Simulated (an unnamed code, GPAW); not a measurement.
## Polarisability and absorbance of two-dimensional ZnBr2 (model structure)

Wanted: the polarisability per area and the absorbance of a ZnBr2 (model structure) sheet. The cell was made here by substitution or stacking, whether or not such a phase is known. The cell is first relaxed with the unnamed code.

Method: DFT, PBE, plane-wave PAW (GPAW data sets), scalar-relativistic, RPA, optical limit, in GPAW 26.7.0.

Report form: the programs' logs are mostly left out.

## (1) Set-up

The cell holds 3 atoms: 2 Br and 1 Zn. Its edges and angles: a = 3.718 Å, b = 3.718 Å, c = 29.575 Å, α = 90.0°, β = 90.0°, γ = 60.0°. All Mn replaced by Zn in a single layer of MnBr2. Vacuum lies along c. The height across the vacuum is the one that the program set for its solve, not the one typed.

Structure file:

```cif
data_structure
_symmetry_space_group_name_H-M 'P 1'
_symmetry_Int_Tables_number 1
_cell_length_a 3.7181
_cell_length_b 3.7181
_cell_length_c 29.5746
_cell_angle_alpha 90.000
_cell_angle_beta 90.000
_cell_angle_gamma 60.000
_cell_volume 354.07
loop_
_atom_site_label
_atom_site_type_symbol
_atom_site_fract_x
_atom_site_fract_y
_atom_site_fract_z
_atom_site_occupancy
Br1 Br 0.66667 0.66667 0.27256 1
Br2 Br 0.33333 0.33333 0.37018 1
Zn3 Zn 0.00000 0.00000 0.32137 1
```

## (2) Relaxation

Spectra hang on bond lengths, so the cell is first brought to its minimum.

This step: DFT, PBE, plane-wave PAW, default files, scalar-relativistic, relaxation (unnamed code).

Contents of input.yaml:

```yaml
crystal:
  lattice:
    - [3.7180892369, 5.8e-09, 0.0]
    - [1.8590446134, 3.2199597356, 0.0]
    - [0.0, 0.0, 19.00877751]
  atoms:
    - { symbol: Br, position: [0.6666666667, 0.6666666667, 0.42405312] }
    - { symbol: Br, position: [0.3333333333, 0.3333333333, 0.57594688] }
    - { symbol: Zn, position: [0.0, 0.0, 0.5] }
  periodic: [true, true, false]
kpoints:
  mp_grid: { grid: [7, 7, 1] }
scf:
  occupations: { method: fermi_dirac, width: 0.05 }
hamiltonian:
  xc: pbe
output:
  forces: true
  stress: true
relax:
  f_tol: 0.02
  max_steps: 50
  cell: {}
```

Run with:

```console
dft run input.yaml --threads 1 --pin off --max-ram 4096MiB --backend cpu --events-out ev --progress --plain --runs-dir out
```

The job ended after 22 s (1 thread of Arm Neoverse V1, shared host; peak memory 0.48 GiB).

With the open boundary the program solves in a cell lengthened to 29.6 Å along the normal; volumes below are of that cell.

Relaxation path:

| step | energy less that of the first step (eV) | largest force component (eV/Å) | volume (Å³) |
| --- | --- | --- | --- |
| 1 | 0.0000 | 0.5005 | 354.07 |
| 2 | -0.0354 | 0.2263 | 358.96 |
| 3 | -0.0498 | 0.0309 | 364.75 |
| 4 | -0.0513 | 0.0100 | 368.60 |
| 5 | -0.0513 | 0.0006 | 369.46 |
| 6* | -0.0522 | 0.0010 | 369.46 |

Relaxation steps marked * repeat the geometry before them on a plane-wave basis chosen anew for their cell, so energy and pressure can jump there.

Forces are held to the 12 operations that the run works with; a distortion that breaks them can't arise in this run.

| cell as run | before | after | change |
| --- | --- | --- | --- |
| a (Å) | 3.718 | 3.798 | +2.1 % |
| b (Å) | 3.718 | 3.798 | +2.1 % |

The atoms that moved most (Å, along periodic axes as changes of fractional coordinates times the final cell, across vacuum about the mean position):

| atom | dx | dy | dz | length |
| --- | --- | --- | --- | --- |
| Br2 | 0.000 | 0.000 | 0.040 | 0.040 |
| Br1 | 0.000 | 0.000 | -0.040 | 0.040 |

Final coordinates:

```cif
data_structure
_symmetry_space_group_name_H-M 'P 1'
_symmetry_Int_Tables_number 1
_cell_length_a 3.7980
_cell_length_b 3.7980
_cell_length_c 29.5746
_cell_angle_alpha 90.000
_cell_angle_beta 90.000
_cell_angle_gamma 60.000
_cell_volume 369.46
loop_
_atom_site_label
_atom_site_type_symbol
_atom_site_fract_x
_atom_site_fract_y
_atom_site_fract_z
_atom_site_occupancy
Br1 Br 0.66667 0.66667 0.27121 1
Br2 Br 0.33333 0.33333 0.37153 1
Zn3 Zn 0.00000 0.00000 0.32137 1
```

The relaxation ends with a largest force component of 0.0010 eV/Å.

## (3) Ground state

The self-consistent density comes first; it also tells whether there is a gap, which decides the occupations and the need for a Drude term.

This step: DFT, PBE, plane-wave PAW (GPAW data sets), scalar-relativistic, ground state (GPAW 26.7.0).

The cell differs from the one that the last finished run ended in (c 29.575 → 19.009 Å).

Contents of gs.py:

```python
from ase import Atoms
from ase.dft.bandgap import bandgap
from gpaw import GPAW, PW, FermiDirac

atoms = Atoms(['Br', 'Br', 'Zn'],
              cell=[[3.798026355526, 0.000000005923, 0.000000000000],
                    [1.899013172633, 3.289187311090, 0.000000000000],
                    [0.000000000000, 0.000000000000, 19.008777510000]],
              scaled_positions=[[0.666666666667, 0.666666666667, 0.421958425700],
                                [0.333333333333, 0.333333333333, 0.578041574300],
                                [1.000000000000, 0.000000000000, 0.500000000000]],
              pbc=[True, True, False])
atoms.calc = GPAW(mode=PW(500), xc='PBE', kpts={'size': (7, 7, 1), 'gamma': True},
                  occupations=FermiDirac(0.05), maxiter=150, txt='gs.txt')
print('energy (eV)', atoms.get_potential_energy())
print('Fermi level (eV)', atoms.calc.get_fermi_level())
print('valence electrons', atoms.calc.get_number_of_electrons())
print('gap (eV)', bandgap(atoms.calc, output=None)[0])
print('direct gap (eV)', bandgap(atoms.calc, direct=True, output=None)[0])
atoms.calc.write('gs.gpw')
```

Run with:

```console
OMP_NUM_THREADS=1 python gs.py
```

Read-outs, printed or worked out from the files:

* energy: -6.885 eV
* Fermi energy: -2.171 eV
* gap on the k-mesh: 3.520 eV
* direct gap on the mesh: 3.551 eV
* electrons: 26

There is a gap, 3.52 eV on this mesh (points off the mesh can give less), so no carriers' term is needed.

## (4) Bands for the response

The response needs many more empty bands than the density does.

This step: DFT, PBE, plane-wave PAW (GPAW data sets), scalar-relativistic, bands at fixed density (GPAW 26.7.0).

Contents of nscf.py:

```python
from ase.dft.bandgap import bandgap
from gpaw import GPAW, FermiDirac

calc = GPAW('gs.gpw').fixed_density(kpts={'size': (17, 17, 1), 'gamma': True}, nbands=58, convergence={'bands': 52},
                                    occupations=FermiDirac(0.001), txt='nscf.txt')
print('gap (eV)', bandgap(calc, output=None)[0])
print('direct gap (eV)', bandgap(calc, direct=True, output=None)[0])
print('top band over the Fermi level (eV)', min(calc.get_eigenvalues(kpt=k)[51] for k in range(len(calc.get_ibz_k_points()))) - calc.get_fermi_level())
calc.write('full.gpw', mode='all')
```

Run with:

```console
OMP_NUM_THREADS=1 python nscf.py
```

Read-outs, printed or worked out from the files:

```
gap on the k-mesh : 3.506 eV
```

## (5) Dielectric function, RPA

Transitions between filled and empty bands, summed over the zone, give the optical response, so mesh, band count and broadening shape it.

The induced potential is part of this response.

This step: DFT, PBE, plane-wave PAW (GPAW data sets), scalar-relativistic, RPA, optical limit (GPAW 26.7.0).

Contents of df.py:

```python
from gpaw.response.df import DielectricFunction

df = DielectricFunction('full.gpw', frequencies={'type': 'nonlinear', 'domega0': 0.03, 'omega2': 8},
                        ecut=60,
                        eta=0.2,
                        nbands=52,
                        truncation='2D',
                        txt='df.txt')
for direction in ['x', 'z']:
    df.get_polarizability(xc='RPA', direction=direction, filename=f'df_{direction}.csv')
```

Run with:

```console
OMP_NUM_THREADS=1 python df.py
```

Read-outs, printed or worked out from the files:

* static polarisability along x: 1.615 Å
* strongest absorbance peak: 6.669 eV
* peak absorbance: 12.87 %

Some rows of df_x.csv (energy; Re and Im without local fields; Re and Im with them):

```text
0.000000, 1.921862, 0.000000, 1.615434, 0.000000
0.460735, 1.931702, 0.008651, 1.623474, 0.007069
0.943989, 1.964131, 0.018573, 1.649975, 0.015182
1.451455, 2.026204, 0.031207, 1.700731, 0.025531
1.984998, 2.131363, 0.049513, 1.786826, 0.040584
2.546682, 2.308188, 0.081373, 1.932014, 0.067007
3.138794, 2.633632, 0.160187, 2.201255, 0.133780
3.763875, 3.250818, 0.669987, 2.709021, 0.583154
4.424758, 3.345761, 1.433944, 2.660779, 1.188800
5.124608, 2.989406, 3.550543, 2.648080, 2.530626
5.866977, 1.796416, 2.494610, 1.523681, 2.090110
6.655862, 0.520100, 4.187719, 0.755843, 3.504351
7.495775, 0.136934, 2.028902, -0.187934, 1.719630
8.391833, -0.271988, 2.414357, -0.208747, 1.870348
9.349861, -0.666335, 2.311768, -0.338703, 1.813018
10.376517, -1.064041, 1.794039, -0.554260, 1.425959
11.479449, -0.943258, 1.154932, -0.595765, 1.021444
12.667487, -0.892857, 0.848330, -0.622436, 0.819577
13.950874, -0.830269, 0.705468, -0.531569, 0.685395
```

The absorbance of the free sheet, E ∥ x has structure finer than the step of the table below, so its rows give means over 0.5 eV, whole bins alone (the curve runs from 0 to 15.0 eV). Peaks (eV: height): 6.66: 12.9, 9.28: 9.84.

Values under the direct gap are tails of Lorentzian lines. The absorbance of the free sheet, E ∥ x by photon energy; means over each step:

| photon energy (eV) | absorbance of the free sheet, E ∥ x (%) |
| --- | --- |
| 0.5 | 0.00267 |
| 1.0 | 0.0106 |
| 1.5 | 0.0260 |
| 2.0 | 0.0532 |
| 2.5 | 0.104 |
| 3.0 | 0.219 |
| 3.5 | 0.687 |
| 4.0 | 2.26 |
| 4.5 | 3.47 |
| 5.0 | 6.22 |
| 5.5 | 7.73 |
| 6.0 | 7.79 |
| 6.5 | 11.6 |
| 7.0 | 11.0 |
| 7.5 | 7.86 |
| 8.0 | 8.82 |
| 8.5 | 8.74 |
| 9.0 | 8.91 |
| 9.5 | 9.28 |
| 10.0 | 8.56 |
| 10.5 | 8.43 |
| 11.0 | 7.40 |
| 11.5 | 6.92 |
| 12.0 | 6.74 |
| 12.5 | 6.42 |
| 13.0 | 5.64 |
| 13.5 | 5.36 |
| 14.0 | 5.63 |
| 14.5 | 4.78 |

The Im polarisability per area has structure finer than the step of the table below, so its rows give means over 0.5 eV, whole bins alone (the curve runs from 0 to 15.0 eV). Peaks (eV: height): E ∥ x 5.22: 2.76, 6.66: 3.50; E ∥ z 10.59: 0.199.

Values under the direct gap are tails of Lorentzian lines. The Im polarisability per area by photon energy; means over each step:

| photon energy (eV) | E ∥ x (Å) | E ∥ z (Å) |
| --- | --- | --- |
| 0.5 | 0.00772 | 3.1e-4 |
| 1.0 | 0.0163 | 6.3e-4 |
| 1.5 | 0.0268 | 9.7e-4 |
| 2.0 | 0.0414 | 0.00136 |
| 2.5 | 0.0650 | 0.00182 |
| 3.0 | 0.114 | 0.00243 |
| 3.5 | 0.306 | 0.00342 |
| 4.0 | 0.903 | 0.00614 |
| 4.5 | 1.25 | 0.0154 |
| 5.0 | 2.09 | 0.0255 |
| 5.5 | 2.40 | 0.0282 |
| 6.0 | 2.21 | 0.0286 |
| 6.5 | 3.19 | 0.0239 |
| 7.0 | 2.80 | 0.0501 |
| 7.5 | 1.79 | 0.0895 |
| 8.0 | 1.90 | 0.0882 |
| 8.5 | 1.78 | 0.110 |
| 9.0 | 1.71 | 0.114 |
| 9.5 | 1.70 | 0.134 |
| 10.0 | 1.47 | 0.160 |
| 10.5 | 1.38 | 0.190 |
| 11.0 | 1.14 | 0.178 |
| 11.5 | 1.02 | 0.147 |
| 12.0 | 0.947 | 0.140 |
| 12.5 | 0.863 | 0.167 |
| 13.0 | 0.724 | 0.241 |
| 13.5 | 0.660 | 0.280 |
| 14.0 | 0.671 | 0.326 |
| 14.5 | 0.545 | 0.365 |

Table of Re polarisability per area by photon energy:

| photon energy (eV) | E ∥ x (Å) | E ∥ z (Å) |
| --- | --- | --- |
| 0.0 | 1.62 | 0.346 |
| 0.5 | 1.62 | 0.346 |
| 1.0 | 1.65 | 0.348 |
| 1.5 | 1.71 | 0.350 |
| 2.0 | 1.79 | 0.353 |
| 2.5 | 1.92 | 0.356 |
| 3.0 | 2.12 | 0.362 |
| 3.5 | 2.49 | 0.369 |
| 4.0 | 2.69 | 0.379 |
| 4.5 | 2.65 | 0.389 |
| 5.0 | 2.88 | 0.390 |
| 5.5 | 1.57 | 0.396 |
| 6.0 | 1.68 | 0.399 |
| 6.5 | 1.46 | 0.421 |
| 7.0 | -0.270 | 0.452 |
| 7.5 | -0.181 | 0.445 |
| 8.0 | 0.175 | 0.437 |
| 8.5 | -0.224 | 0.454 |
| 9.0 | -0.00777 | 0.444 |
| 9.5 | -0.433 | 0.462 |
| 10.0 | -0.409 | 0.464 |
| 10.5 | -0.578 | 0.449 |
| 11.0 | -0.650 | 0.409 |
| 11.5 | -0.595 | 0.427 |
| 12.0 | -0.548 | 0.466 |
| 12.5 | -0.630 | 0.520 |
| 13.0 | -0.608 | 0.549 |
| 13.5 | -0.526 | 0.543 |
| 14.0 | -0.545 | 0.524 |
| 14.5 | -0.595 | 0.514 |

## (6) What came out

- static polarisability along x: 1.62 Å
- strongest absorbance peak: 6.67 eV
- peak absorbance: 12.9 %

At this level (PBE, RPA) the ZnBr2 sheet has a static in-plane polarisability of 1.62 Å and absorbs 0.1 % of green light at normal incidence. In the base run the highest peak of the absorbance is 12.9 % of normally incident light, at 6.67 eV (E ∥ x, up to 15 eV). On the mesh the gap is 3.51 eV and the least direct gap 3.55 eV. Excitons and phonon-assisted transitions are missing; PBE gaps are as a rule too small, which pulls the onset down and the polarisability up. The sum runs over mesh points, so small or evenly spaced maxima can still be ripples of the mesh. GPAW gives the polarisability directly, with the Coulomb interaction cut off across the sheet. The mesh misses the corner K of the hexagonal zone, so gaps read from it can be too wide where band edges lie there. In this version of GPAW the matrix elements of the optical limit are incomplete, which can lower ε − 1 by up to a tenth where first-row anions or d states rule, and shift it by more in d metals.

[Machine, clock and banner lines and Python warnings are left out of the logs.]

[Logs are printed without paths, hosts, clocks, repeated set-up lines and the standing remarks that a program may print on its own settings, such as how far it seeks lower states.]

[Hosts, paths, dates, database ids (printed as entryN), source tags and the programs' standing remarks are cut or masked in the printed files.]
